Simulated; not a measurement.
# Charge state −1 of Ru_Al in Al2O3 (R-3c), part 2 of 2

Wanted: the geometry of Ru_Al at charge −1 in Al2O3 (R-3c), and the states that it brings. We take a cell of 80 host atoms with 1 Al taken out and 1 Ru put in.

Plane-wave PAW DFT, PBEsol; relaxation and single points of a defect supercell at fixed charge in a uniform background.

So far: Set-up; Relaxing the atoms, PBEsol.

### 3. Levels and charges at this geometry

Level of this step: plane-wave PAW DFT, PBEsol; single point of a charged defect supercell on the structure relaxed with PBEsol; PAW set soft_1.

The relaxed structure is kept and the sampling changed to a 2×2×2 shifted mesh. This run also reports how far each state near the gap is spread, and the spin density at the nuclei.

The sampling is now a 2×2×2 shifted mesh.

qm1_M4.point/input.yaml reads:

```yaml
crystal:
  checkpoint: "../qm1_M4.relax_smeared.run"
  host: checkpoint
total_charge: -1
basis:
  ecutwfc: 420
  xc_grid: 2
hamiltonian:
  xc: pbesol
  pseudopotentials: { kind: paw, paw: { folder: soft_1 }, xc_functional: pbe }
kpoints:
  mp_grid: { grid: [2, 2, 2], shift: [0.5, 0.5, 0.5] }
magnetization:
  spin_polarized: true
  initial_magnetization: 4
  spin_locking: { lock_magnetization: hard }
scf:
  occupations: { method: fermi_dirac, width: 0.01 }
  max_iter: 60
output:
  forces: true
  eigenvalues: true
  charged_corrections:
    epsilon: [3.29, 3.29, 3.26]
    static_epsilon: [9.66, 9.66, 11.75]
    defect_position: [0.426023, 0.426023, 0.426023]
  eigenstates: { localisation: true }
  populations: true
  efg: {}
  band_densities: [{ bands: [v1, v1] }, { bands: [c1, c1] }]
  write_density: true
  write_potential: true
  volumetric_format: npy
  elf: true
checkpoint:
  read: "../qm1_M4.relax_smeared.run"
  write: "../qm1_M4.point.run"
  compress: false
  write_wavefunctions: false
  write_every: 100000
```

On the command line:

```sh
$ dft run input.yaml --threads 4 --pin off --max-ram 15073MiB --backend cpu --events-out ev --progress --plain --runs-dir out
```

Numbers of over 12 decimals in the logs are rounded to 6 here.

The log of the run:

```text
[...]
crystal.checkpoint: the structure is that of <dir>, a `relax` run, at its step 9: its result, under pbesol at a charge of -1 e; 80 atoms read, 1 with a starting moment; crystal.structure_sha256 for this input is
Ru: output.efg is read without spin–orbit coupling, which moves field gradients at and beside such atoms by some per cent and up to a factor of two; PAW files take it under magnetization.noncollinear and magnetization.spin_orbit
[...]
Crystal: 80 atoms, lattice volume = 684.717 Å³
Basis set: ecut = 420 eV, 13355 PW (Γ), exchange–correlation on 144×144×144 points (8 copies of the dense FFT grid, shifted against one another)
Bands: 281, of which v1, the nominal top of the filled ones, is band 199 counted from 1 (198 counted from 0)
Symmetry: 1 space group operations
[...]
k-points: 4 of 8 (time reversal used)
[...]
Stability of the state it starts from, as read at its close in the collinear treatment: not read negative (Ritz values of 1 − χ₀K, real part plus size of imaginary part, from 0.29 to 0.31, by its mixing steps under no symmetry); [...]
Starting moments: Σ|m| = 4 μB on 1 of 80 sites; this step starts from the density that it was given
[...]
iter 1 solved again at ethr=1.80e-7 eV; its pass at ethr=3.10e-3 eV (dr2=7.18e-4 eV) is discarded
SCF iter   1: F=—  HF=-49102.155929 eV  |F-HF|=—  |Δ(HF+E_count)|=         —  Δρ=2.60e-4 (↑2.54e-4 ↓2.60e-4)  dr2=1.09e-3  dr2_m=3.90e-5  M=4.000 μB ∫|m|=4.033 μB  β_m=0.30  ethr=1.80e-7  ⟨swp⟩=10.1  Hψ=18489  notcnv=0  defer=2
[...]
spin=Collinear: Resta preconditioning applied to the charge; magnetization (m = ρ↑ − ρ↓) channel mixes plain (no charge-response kernel on spin).
SCF iter   2: F=—  HF=-49102.155706 eV  |F-HF|=—  |Δ(HF+E_count)|=   2.23e-4  Δρ=1.57e-4 (↑1.50e-4 ↓1.57e-4)  dr2=3.23e-4  dr2_m=2.17e-5  M=4.000 μB ∫|m|=4.033 μB  β_m=0.47  ethr=1.80e-7  ⟨swp⟩=2.0  Hψ=3552  notcnv=0  defer=1
[...]
SCF iter   6: F=-49102.156188 eV  HF=-49102.156188 eV  |F-HF|=4.53e-9  |Δ(HF+E_count)|=   4.79e-8  Δρ=1.53e-6 (↑1.15e-6 ↓1.53e-6)  dr2=3.07e-8  dr2_m=2.38e-9  M=4.000 μB ∫|m|=4.033 μB  ethr=2.51e-11  ⟨swp⟩=14.2  Hψ=13958  notcnv=0
SCF 1 converged in 6 iterations: F = -49102.156188 eV  dr2 = 3.07e-8
[...]
SCF converged after 6 iterations
[...]
Magnetization: 4.0000 μB (201.0000 up, 197.0000 down)
Absolute magnetization: 4.0336 μB (∫|ρ↑−ρ↓|, with the PAW one-centre terms)
[...]
Per-site moments (μB) at R_I (Å): [(-0.000251077, 0.782696), (2.303786, 0.838176), (9.585961371841282e-5, 0.766923), [... 77 left out ...]
Free energy (F): -49102.156188 eV
[...]
Internal energy: -49102.156076 eV  (E = F + TS)
E sigma→0 (E₀):  -49102.156132 eV
Entropy (-TS):   -0.000112 eV (-0.001 meV/atom)
Fermi energy:    11.525796 (↑ 12.863696, ↓ 11.380261) eV
[...]
--- Forces (eV/Å), atoms counted from 1 ---
  atom   1  Al     0.00407394     0.00464983    -0.00199309
  atom   2  Ru    -0.00134542     0.00825650    -0.00179740
  [... 15 atoms left out ...]
  atom  18  O      0.01288881     0.01327656     0.02344395
  [... 1 atom left out ...]
  atom  20  O     -0.02310778    -0.00252005    -0.01829589
  [... 4 atoms left out ...]
  atom  25  O      0.00118867    -0.01660448     0.01444691
  atom  26  O      0.01143198     0.00238123    -0.01575158
  [... 20 atoms left out ...]
  atom  47  O     -0.01097327    -0.00475485     0.01458159
  [... 1 atom left out ...]
  atom  49  O      0.01506313    -0.01411732    -0.01500672
  [... 3 atoms left out ...]
  atom  53  Al    -0.01392039     0.01048936     0.00211499
  [... 9 atoms left out ...]
  atom  63  Al     0.00231068    -0.01101661    -0.00117964
  [... 17 atoms left out ...]
  max |Σ_I F_I| component: 2.91e-5 eV/Å
--- PAW observables at the nuclei: V_zz in 10²¹ V/m², potentials from the cell's mean, atoms counted from 1 ---
  atom   1  Al V_zz =    +0.450939   η = 0.2110   by run symmetry: allowed
            electrostatic potential = -1231.970823 V   contact ρ = 10081.544824 e/Å³   contact ρ_s (e/Å³): all electrons -0.005824, valence -0.005682
  atom   2  Ru V_zz =   +31.774102   η = 0.3708   by run symmetry: allowed
[...]
atom  18  O  V_zz =    -3.861175   η = 0.7262   by run symmetry: allowed
[...]
atom  20  O  V_zz =    -2.878925   η = 0.9418   by run symmetry: allowed
[...]
atom  25  O  V_zz =    -3.956475   η = 0.6447   by run symmetry: allowed
[...]
atom  26  O  V_zz =    -2.708138   η = 0.3887   by run symmetry: allowed
[...]
atom  47  O  V_zz =    -3.887522   η = 0.5896   by run symmetry: allowed
[...]
atom  49  O  V_zz =    -3.432677   η = 0.8729   by run symmetry: allowed
[...]
atom  53  Al V_zz =    -0.534849   η = 0.8788   by run symmetry: allowed
[...]
atom  63  Al V_zz =    -0.591259   η = 0.8610   by run symmetry: allowed
[...]
F Makov-Payne    = n/a  (the rows are of the electrons' constant alone; dft place-levels tells what screens the charge)
[...]
--- Band table (eV; the first three rows and the last of 8) ---
[...]
[... further k-points left out ...]
--- Löwdin populations: 80 sites ---
  site symbol       q [e]    m [muB]
     0     Al      1.7888     0.0004
     1     Ru     14.9453     3.1703
  [... 15 atoms left out ...]
    17      O      6.7955     0.0844
  [... 1 atom left out ...]
    19      O      6.7815     0.1355
  [... 4 atoms left out ...]
    24      O      6.7943     0.0889
    25      O      6.7801     0.1382
  [... 20 atoms left out ...]
    46      O      6.7891     0.0968
  [... 1 atom left out ...]
    48      O      6.7806     0.1377
  [... 3 atoms left out ...]
    52     Al      1.7723     0.0002
  [... 9 atoms left out ...]
    62     Al      1.7745     0.0003
  [... 17 atoms left out ...]
  spilling = 0.007885 (of n_electrons = 398.000000)
--- Band densities, each state counted as filled ---
  window                                       electrons  max residual (eV)  cut levels
  bands: [v1, v1]                    1.000000 + 1.000000             2.6e-4           0
  bands: [c1, c1]                    1.000000 + 1.000000             2.2e-4           0
```

Wall time 2.1 min (4 threads of Arm Neoverse V2, shared host); peak memory 4.1 GiB.

Under PBEsol at a 2×2×2 shifted mesh the largest force component on this structure is 0.02 eV/Å.

From eigenstates.tsv, first k-point; energies on the run's zero. The participation number counts the atoms that a state is spread over, of 80; bands count from 0.

```tsv
spin	band	energy (eV)	occupation	participation	largest share on	share
down	191	7.593	1.00	28.0	O47	0.06
down	192	7.686	1.00	43.1	O9	0.05
down	193	7.713	1.00	14.8	O18	0.14
down	194	7.861	1.00	25.9	O47	0.09
down	195	7.889	1.00	22.5	O18	0.12
down	196	11.306	1.00	1.7	Ru2	0.75
down	197	11.453	0.00	1.7	Ru2	0.76
down	198	11.801	0.00	1.8	Ru2	0.75
down	199	13.248	0.00	2.2	Ru2	0.66
down	200	13.522	0.00	2.2	Ru2	0.67
down	201	14.175	0.00	78.8	Ru2	0.02
up	195	7.801	1.00	27.6	O18	0.10
up	196	9.304	1.00	2.1	Ru2	0.68
up	197	9.626	1.00	2.2	Ru2	0.67
up	198	10.163	1.00	1.8	Ru2	0.74
up	199	11.445	1.00	2.7	Ru2	0.59
up	200	11.600	1.00	2.6	Ru2	0.60
up	201	14.117	0.00	77.9	Ru2	0.02
up	202	15.568	0.00	74.0	Ru2	0.03
up	203	16.471	0.00	30.2	Ru2	0.13
up	204	16.656	0.00	62.8	Al42	0.03
up	205	16.877	0.00	60.1	O16	0.03
```

Under PBEsol at the first k-point of a 2×2×2 shifted mesh, the highest filled state is spin up, spread over 3 of 80 atoms, and the lowest empty one, 0.15 eV below it, is spin down, spread over 2 of 80 atoms.

Löwdin populations of the atoms near the centre, and their excess over far atoms of the same element, which can also hold differences between inequivalent host sites (the log counts sites from 0):

```tsv
atom	distance from the centre (Å)	electrons	excess
Ru2	0.30	14.945	-
O25	2.11	6.794	0.016
O18	2.12	6.796	0.017
O47	2.12	6.789	0.011
O20	2.13	6.782	0.003
O49	2.15	6.781	0.002
O26	2.16	6.780	0.002
Al1	2.58	1.789	0.037
```

The largest moments in the atoms' spheres: Ru2 2.30, O26 0.10, O49 0.10, O20 0.10, O47 0.08, O25 0.08 μB.

Isotropic hyperfine couplings from the contact spin densities (Fermi contact term with core polarisation, no dipolar part), the largest:

```tsv
atom	isotope	distance from the centre (Å)	contact spin density (e/Å³)	A (MHz)
Ru2	101Ru	0.30	-4.77	40.7
O47	17O	2.12	0.820	-18.4
O25	17O	2.11	0.749	-16.8
O18	17O	2.12	0.715	-16.1
O20	17O	2.13	0.610	-13.7
O49	17O	2.15	0.524	-11.8
O26	17O	2.16	0.509	-11.4
Al64	27Al	3.53	0.0827	3.6
Al41	27Al	3.28	0.0728	3.1
Al24	27Al	3.52	0.0509	2.2
```

Spin density in the ac plane at fractional y = 0.426, through the centre, with atoms of Ru and O and Al within 0.45 Å of it.

Values in e/Å³, 13 rows by 16 columns, each cell a mean:
```
0.0 0.0 0.0 0.0 0.0 0.0 0.0 0.0 0.0 0.0 0.0 0.0 0.0 0.0 0.0 0.0
0.0 0.0 0.0 0.0 0.0 0.0 0.0 0.0 0.0 0.0 0.0 0.0 0.0 0.0 0.0 0.0
0.0 0.0 0.0 0.0 0.0 0.0 0.0 0.0 0.0 0.0 0.0 0.0 0.0 0.0 0.0 0.0
0.0 0.0 0.0 0.0 0.0 0.0 0.0 0.0 0.0 0.0 0.0 0.0 0.0 0.0 0.0 0.0
0.0 0.0 0.0 0.0 0.1 0.0 0.0 0.0 0.0 0.0 0.0 0.0 0.0 0.0 0.0 0.0
0.0 0.0 0.0 0.0 0.0 0.1 0.1 0.1 0.0 0.0 0.0 0.0 0.0 0.0 0.0 0.0
0.0 0.0 0.0 0.0 0.0 0.4 1.1 0.7 0.2 0.0 0.0 0.0 0.0 0.0 0.0 0.0
0.0 0.0 0.0 0.0 0.0 0.1 0.9 1.3 0.8 0.1 0.0 0.0 0.0 0.0 0.0 0.0
0.0 0.0 0.0 0.0 0.0 0.0 0.1 0.3 0.5 0.1 0.0 0.0 0.0 0.0 0.0 0.0
0.0 0.0 0.0 0.0 0.0 0.0 0.0 0.0 0.0 0.0 0.0 0.0 0.0 0.0 0.0 0.0
0.0 0.0 0.0 0.0 0.0 0.0 0.0 0.0 0.0 0.0 0.0 0.0 0.0 0.0 0.0 0.0
0.0 0.0 0.0 0.0 0.0 0.0 0.0 0.0 0.0 0.0 0.0 0.0 0.0 0.0 0.0 0.0
0.0 0.0 0.0 0.0 0.0 0.0 0.0 0.0 0.0 0.0 0.0 0.0 0.0 0.0 0.0 0.0
```
Columns run along a (10.3 Å), rows up along c (10.3 Å). Atoms in or near the plane, at fractional coordinates: Ru at (0.44, 0.43), O at (0.03, 0.22), O at (0.28, 0.13), Al at (0.42, 0.93), O at (0.02, 0.72), O at (0.25, 0.66), Al at (0.93, 0.43), O at (0.53, 0.21), O at (0.78, 0.13), Al at (0.92, 0.93), O at (0.53, 0.72), O at (0.78, 0.63).

ELF of down spins in the ac plane at fractional y = 0.426, through the centre, with atoms of Ru and O and Al within 0.45 Å of it. It is the smooth field of the valence electrons, not physical close to the nuclei.

Values, 13 rows by 16 columns, each cell a mean:
```
0.27 0.16 0.16 0.56 0.47 0.18 0.04 0.06 0.24 0.14 0.16 0.56 0.45 0.17 0.04 0.06
0.11 0.16 0.09 0.38 0.71 0.41 0.10 0.07 0.12 0.17 0.10 0.44 0.74 0.41 0.10 0.07
0.41 0.08 0.14 0.34 0.29 0.18 0.30 0.63 0.39 0.08 0.06 0.17 0.28 0.20 0.31 0.66
0.77 0.42 0.32 0.80 0.79 0.37 0.37 0.78 0.77 0.45 0.16 0.64 0.73 0.37 0.37 0.78
0.77 0.73 0.23 0.60 0.76 0.71 0.21 0.44 0.78 0.75 0.24 0.57 0.76 0.76 0.31 0.41
0.14 0.22 0.12 0.12 0.38 0.38 0.22 0.09 0.18 0.26 0.13 0.13 0.49 0.78 0.60 0.09
0.16 0.07 0.20 0.38 0.18 0.16 0.60 0.57 0.13 0.05 0.18 0.36 0.21 0.20 0.20 0.09
0.20 0.19 0.16 0.64 0.64 0.23 0.41 0.59 0.47 0.07 0.15 0.61 0.67 0.33 0.06 0.03
0.16 0.09 0.07 0.24 0.56 0.31 0.12 0.22 0.19 0.03 0.07 0.23 0.57 0.35 0.19 0.34
0.68 0.22 0.10 0.41 0.41 0.16 0.40 0.68 0.54 0.18 0.13 0.44 0.41 0.16 0.39 0.76
0.80 0.68 0.21 0.70 0.80 0.64 0.27 0.73 0.78 0.66 0.21 0.69 0.80 0.66 0.25 0.68
0.47 0.57 0.21 0.32 0.72 0.79 0.46 0.20 0.61 0.67 0.25 0.32 0.72 0.79 0.48 0.13
0.07 0.06 0.11 0.16 0.20 0.51 0.49 0.11 0.07 0.09 0.10 0.13 0.21 0.52 0.48 0.11
```
Columns run along a (10.3 Å), rows up along c (10.3 Å). Atoms in or near the plane, at fractional coordinates: Ru at (0.44, 0.43), O at (0.03, 0.22), O at (0.28, 0.13), Al at (0.42, 0.93), O at (0.02, 0.72), O at (0.25, 0.66), Al at (0.93, 0.43), O at (0.53, 0.21), O at (0.78, 0.13), Al at (0.92, 0.93), O at (0.53, 0.72), O at (0.78, 0.63).

Valence density in the ac plane at fractional y = 0.426, through the centre, with atoms of Ru and O and Al within 0.45 Å of it. It is the smooth field of the valence electrons, not physical close to the nuclei.

Ten steps, logarithmic in the rise over the least value, from '0' (0 e/Å³) to '9' (11 e/Å³), each cell a mean:
```
11001233221001110001232210001
11111234321000111111344321000
11111134432100011111234422100
11111112332221111111123322221
21101222222233321000112222233
53112344311245542101222212356
76312466531236775211345421257
76522367753124676421357642135
45431246764212355421257864112
12221113444210122221125664210
00011101234432100111112344210
00001111135776310001111122211
11001232226899741011232210001
11111244324799963111344321000
11111234322478874211234322100
11110123322235653211123322221
21000112221223332111112222233
53100122211234432101222212345
76411245432236764211345421246
77531246763225776421367642135
45431136775212466421257864112
12221124665310133321125664200
00011111344320001111112344210
00001111122211000001111122211
```
Columns run along a (10.3 Å), rows up along c (10.3 Å). Atoms in or near the plane, at fractional coordinates: Ru at (0.44, 0.43), O at (0.03, 0.22), O at (0.28, 0.13), Al at (0.42, 0.93), O at (0.02, 0.72), O at (0.25, 0.66), Al at (0.93, 0.43), O at (0.53, 0.21), O at (0.78, 0.13), Al at (0.92, 0.93), O at (0.53, 0.72), O at (0.78, 0.63).

From the caveats of place-levels on the PBEsol run of this state at a 2×2×2 shifted mesh, each cut to its opening words:

- charge −1 (4 μB): it parts from the run at its places by a charge that spreads by about 1.4 Å along one vector (1.4 Å or more is wide), by its potential at epsilon [3.29, 3.29, [...]
- charge −1 (4 μB): its alignment with the host at atomic sites is doubtful: the mean over the far sites moves by -0.0696 eV from their farther parts to their nearer, more than [...]
- charge −1 (4 μB): its displacements don't fall off away from the defect: farther atoms stand 0.013 Å off the host's places
- charge −1 (4 μB): its moments are held at its close (magnetization.spin_locking), by a field of 0.075 eV a Bohr magneton, and its energy and levels are of the state that this [...]

### 4. Results

```yaml
charge: −1
total_moment: 4.00 μB, locked in the input
energy_over_the_lowest_state_of_this_charge_uncorrected: 3.00 eV
energy_gained_in_the_first_finished_relaxation_of_this_state_as_set_up: 6.21 eV, from the randomly displaced start
largest_displacement_from_the_ideal_sites: 0.32 Å
neighbours_of_ru2: O 2.03, O 2.03, O 2.06, O 2.31, O 2.34, O 2.35 Å
correction_by_place_levels_image_charge_and_alignment_pbesol: -0.06 eV
move_of_ru2_off_its_site: 0.31 Å
highest_filled_state_at_the_first_k_point: spin up, spread over 3 of 80 atoms
lowest_empty_state_at_the_first_k_point: 0.15 eV below it, spin down, spread over 2 of 80 atoms
largest_moment_in_an_atom_s_sphere: 2.30 μB on Ru2
largest_contact_hyperfine_coupling: 41 MHz (101Ru, Ru2)
```

What this shows: At charge −1 the cell relaxes by 6.21 eV from its start (a figure that depends in part on that start) in its first finished relaxation; after the last one (PBEsol) atoms stand up to 0.32 Å from the ideal sites; at the first k-point the highest filled state is spread over 3 of 80 atoms and the lowest empty one lies 0.15 eV below it. place-levels (PBEsol) holds charge −1 at 0 μB (lowest), 2 μB (1.93 eV over the lowest) and 4 μB (2.97 eV over the lowest), and puts (0/−1) at 3.36 eV above the valence top, with a gap of 6.04 eV. Another run of this charge, with another spin or start, lies 3.00 eV lower under PBEsol at a 2×2×2 shifted mesh, so this is not the ground state. The energy fell by 6.210 eV from the randomly displaced start; against the sites as typed, O26 ends farthest off, by 0.32 Å, once the mean shift is taken out. Fixed occupations did not converge here, and a width of 0.01 eV did. What this leaves open: PBEsol makes the gap too small and tends to spread out bound carriers; spin–orbit coupling, which can matter with heavy atoms, is left out.

[Logs are printed without paths, hosts, clocks, repeated set-up lines and the standing remarks that a program may print on its own settings, such as how far it seeks lower states.]

[Hosts, paths, dates, database ids (printed as entryN), source tags and the programs' standing remarks are cut or masked in the printed files.]

[A defect's name tells the site on which it was built; relaxed atoms can leave that site.]

[For some hosts the program warned that the k-mesh of the response run may be too coarse for force constants and the static dielectric constant; such warnings are not shown here.]
